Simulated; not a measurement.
Records of electronic-structure calculations.

### Tb (P6_3/mmc): phonon-mediated transition temperature

The structure is hexagonal, space group P6_3/mmc (No. 194). Conventional cell: a = 3.626 Å, b = 3.626 Å, c = 5.651 Å, α = 90.00°, β = 90.00°, γ = 120.00°. Nearest to Tb lie 12 Tb at 3.52 to 3.63 Å.

* method: DFT PBE, scalar-relativistic, plane waves, norm-conserving pseudopotentials, 4f of the trivalent lanthanide in the core
* program: unnamed code
* settings of one run: cutoff 680.285 eV, 12×12×6 k-mesh, Methfessel-Paxton occupations, smearing width 0.2 eV, 18×18×12 scattering mesh, 3×3×2 q-mesh
* cost: 8 runs, 16 min in all on 4 threads of Arm Neoverse V1, shared host (the runs of this entry)
* notes: This run has no spin polarisation, although Tb can carry a moment. The resistivity is not converged: the component that moves most changes by 14 % between the two finest meshes at 300 K. The run’s transport test calls it not converged in the mesh; ρ(300 K) moves by 14 % in the component that moves most. μ* is a typed number, phonons are harmonic, and spin fluctuations are left out; at μ* = 0.13 McMillan’s formula turns 1 % in λ into about 2.2 % in Tc.
* meshes: q 3×3×2, k 12×12×6, scattering 18×18×12
* coupling constant λ: 0.844
* log mean phonon energy ħω_log: 7.77 meV
* Allen–Dynes Tc at μ* = 0.1: 4.91 K
* Allen–Dynes Tc at μ* = 0.13: 4.01 K
* anisotropic Eliashberg Tc at μ* = 0.1: 4.86 K
* anisotropic Eliashberg Tc at μ* = 0.13: 3.9 K

In the last run (PBE, q 3×3×2, k 12×12×6, scattering 18×18×12), with λ = 0.84 and ħω_log = 7.77 meV, Tc at μ* = 0.13 is 3.9 K by McMillan's formula, 4.0 K by Allen and Dynes's and 3.9 K by the anisotropic Eliashberg equations. Raising μ* from 0.10 to 0.16 lowers the Allen–Dynes value from 4.9 to 3.2 K.

[Hosts, paths, dates, database ids (printed as entryN), source tags and the programs' standing remarks are cut or masked in the printed files.]
